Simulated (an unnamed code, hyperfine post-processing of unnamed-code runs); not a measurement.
# LiCoPO4: paramagnetic NMR shifts, part 2 of 2

How far does Co shift the 7Li, 31P and 17O resonances of LiCoPO4 at 320 K?

DFT, PBEsol+U, plane-wave PAW, default files, collinear spin, scalar-relativistic.

So far, absolute magnetization (μB): step 2 (saturated spin state) 12.1.

## (4) The ladder of functionals

Spin transfer to the ligands hangs on how far the functional delocalises the open shell, so other levels show how much the fields depend on it.

Contact fields (T) with all moments parallel; times on 4 threads of Intel Xeon 6975P-C (Granite Rapids), shared host.

```tsv
level	moment (μB)	time	Li(1)	Li(2)	P	O(1)	O(2)	O(3)
PBEsol +U Co 3.3 eV	12.00	78 s	-0.00733	0.0430	1.05	3.35	5.61	2.96
PBEsol +U Co 3 eV	12.00	73 s	-0.00789	0.0442	1.05	3.41	5.69	3.01
PBEsol	12.00	51 s	-0.0245	0.0577	0.927	3.94	6.52	3.40
```

## (5) From fields to shifts

The shift is δ = B · g μB (S + 1) / (3 k_B (T − Θ)) with g = 2; at 320 K and Θ = 0 K one tesla gives 3499 ppm. The anisotropy is a sum over point dipoles on the Co ions, scaled alike; on atoms bound to Co, spin in their own p shell adds an anisotropy that this leaves out.

```tsv
site	nucleus	δ_iso (ppm)	with the calculated Θ	reduced anisotropy (ppm)	asymmetry
Li(1)	7Li	-26	-22	847	0.79
Li(2)	7Li	150	130	-613	0.63
P	31P	3680	3180	628	0.77
O(1)	17O	11700	10100	2370	0.18
O(2)	17O	19600	17000	2110	0.65
O(3)	17O	10400	8970	2230	0.21
O(4)	17O	9050	7830	1980	0.29
```

The reduced anisotropy is δ_zz − δ_iso, with zz the principal value farthest from δ_iso. The Weiss constant adds its own doubt: exchange couplings from semilocal functionals with a U can miss even their sign, and a Θ lower by 100 K would lower every shift by 24 %.

7Li MAS at 11.7 T (193.6 MHz), 60 kHz, 320 K; contact and dipolar shift alone, no orbital or quadrupolar part; lines under 1.5 % of the strongest are left out. Lines of the NMR spectrum (strongest = 100):

```tsv
position (ppm)	label	intensity
-955.3	Li(1) -3	4.1
-779.2	Li(2) -3	1.6
-645.4	Li(1) -2	15
-469.4	Li(2) -2	11
-335.5	Li(1) -1	52
-159.5	Li(2) -1	30
-25.6	Li(1) centre	55
150.4	Li(2) centre	100
284.2	Li(1) +1	40
460.3	Li(2) +1	42
594.1	Li(1) +2	19
770.2	Li(2) +2	6.2
904.0	Li(1) +3	5.4
```

31P MAS at 11.7 T (201.8 MHz), 60 kHz, 320 K; contact and dipolar shift alone, no orbital or quadrupolar part; lines under 1.5 % of the strongest are left out. NMR lines, with heights relative to the strongest:

```tsv
position (ppm)	label	intensity
2786.9	P -3	1.8
3084.2	P -2	10
3381.5	P -1	50
3678.7	P centre	100
3976.0	P +1	40
4273.3	P +2	14
4570.5	P +3	2.5
```

## (6) A run that failed

One trial run was spoilt on purpose (a mesh with a zero or a mesh and a spacing).

input.yaml reads:

```yaml
crystal:
  lattice:
    - [7.5739684905, 0.0, 0.0]
    - [0.0, 4.805701, 0.0]
    - [-2.4584527054, 0.0, 8.9313626154]
  atoms:
    - { symbol: Co, position: [0.1931295298, 0.0346454768, 0.3339263422], spin: 3.0 }
    - { symbol: Co, position: [0.8068704702, 0.0346454768, 0.6660736578], spin: 3.0 }
    - { symbol: Co, position: [0.1930806993, 0.5349283384, 0.8339600388], spin: 3.0 }
    - { symbol: Co, position: [0.8069193007, 0.5349283384, 0.1660399612], spin: 3.0 }
    - { symbol: P, position: [0.767912459, 0.9815616594, 0.3331151676] }
    - { symbol: P, position: [0.7679837588, 0.4814086686, 0.8331441625] }
    - { symbol: P, position: [0.2320162412, 0.4814086686, 0.1668558375] }
    - { symbol: P, position: [0.232087541, 0.9815616594, 0.6668848324] }
    - { symbol: O, position: [0.8029080188, 0.2988495646, 0.3467984403] }
    - { symbol: O, position: [0.8030426883, 0.7987355991, 0.8468974718] }
    - { symbol: O, position: [0.1969573117, 0.7987355991, 0.1531025282] }
    - { symbol: O, position: [0.1970919812, 0.2988495646, 0.6532015597] }
    - { symbol: O, position: [0.9558015266, 0.8272260136, 0.3448767462] }
    - { symbol: O, position: [0.9558354279, 0.32704701, 0.8448999732] }
    - { symbol: O, position: [0.0441645721, 0.32704701, 0.1551000268] }
    - { symbol: O, position: [0.0441984734, 0.8272260136, 0.6551232538] }
    - { symbol: O, position: [0.6860534803, 0.8830130182, 0.4609502771] }
    - { symbol: O, position: [0.6860559366, 0.3829503628, 0.9609472195] }
    - { symbol: O, position: [0.3139440634, 0.3829503628, 0.0390527805] }
    - { symbol: O, position: [0.3139465197, 0.8830130182, 0.5390497229] }
    - { symbol: O, position: [0.3481691992, 0.3856732232, 0.3232233958] }
    - { symbol: O, position: [0.3483098568, 0.885610635, 0.8231891797] }
    - { symbol: O, position: [0.6516901432, 0.885610635, 0.1768108203] }
    - { symbol: O, position: [0.6518308008, 0.3856732232, 0.6767766042] }
    - { symbol: Li, position: [0.0, 0.5336834734, 0.5] }
    - { symbol: Li, position: [0.0, 0.0335922204, 0.0] }
    - { symbol: Li, position: [0.5, 0.5928108946, 0.5] }
    - { symbol: Li, position: [0.5, 0.0928922724, 0.0] }
magnetization:
  spin_polarized: true
kpoints:
  mp_grid: { grid: [0, 4, 3] }
scf:
  lower_state_search: "off"
  occupations: { method: fermi_dirac, width: 0.02 }
  max_iter: 75
hamiltonian:
  xc: pbesol
  hubbard: [{ species: Co, l: d, u_eff: 3.3 }]
output:
  efg:
    contact_densities: true
    quadrupole_moments_barn: { Co: 0.42, O: -0.02558, Li: -0.0401 }
  forces: true
```

Command:

```bash
$ dft run input.yaml --threads 4 --pin off --max-ram 16384MiB --backend cpu --events-out ev --progress --plain --runs-dir out
```

Output:

```text
Error: invalid value for `kpoints.mp_grid.grid`: each dimension must be in 1..=255
```

Elapsed: 0.1 s, on 4 threads of Intel Xeon 6975P-C (Granite Rapids), shared host; peak memory 0.11 GiB.

The program refused it. It gives no fields.

## (7) What came out

| Quantity | Value |
| --- | --- |
| spin of Co | 1.50 |
| Weiss constant, mean field (rough, not used) | -50 K |
| 7Li contact shift at 320 K, Θ = 0 K | -26, 150 ppm |
| 31P contact shift at 320 K, Θ = 0 K | 3680 ppm |
| 17O contact shift at 320 K, Θ = 0 K | 11700, 19600, 10400, 9050 ppm |

**Reading.** At 320 K the Co moments shift 7Li on Li(1) by -26 ppm, 7Li on Li(2) by 150 ppm, 31P on P by 3680 ppm, 17O on O(1) by 11700 ppm, 17O on O(2) by 19600 ppm and 17O on O(3) by 10400 ppm, scaled with a pure Curie law. No measured Weiss constant is at hand, and the one from single flips is too rough to scale with, so the shifts are given for a pure Curie law; each 30 K of Θ would move them by about 9 %. The calculated Θ of -50 K would multiply them by 0.86. Over the levels shown that keep the moment, the field at Li(1) runs from -0.0245 T (PBEsol) to -0.00733 T (PBEsol +U Co 3.3 eV). The shift of Li(1) is negative: the spin density at the nucleus is opposite to the Co moments, the mark of spin polarisation outweighing delocalisation. All this holds only well above the ordering temperature and the strongest exchange, neither of which is computed. The orbital (chemical) shift and the pseudocontact shift from g anisotropy are not included. The moment is taken as spin only; Co in this state can carry an orbital part, which raises the real effective moment. For anions bound to the magnetic ion the point-dipole anisotropy lacks the spin in their own p orbitals, and their lines are broad and relax fast. The dipole sum is for a spherical crystallite; bulk susceptibility, which broadens real lines, and quadrupolar couplings are left out.

[Logs are printed without paths, hosts, clocks, repeated set-up lines and the standing remarks that a program may print on its own settings, such as how far it seeks lower states.]

[Hosts, paths, dates, database ids (printed as entryN), source tags and the programs' standing remarks are cut or masked in the printed files.]
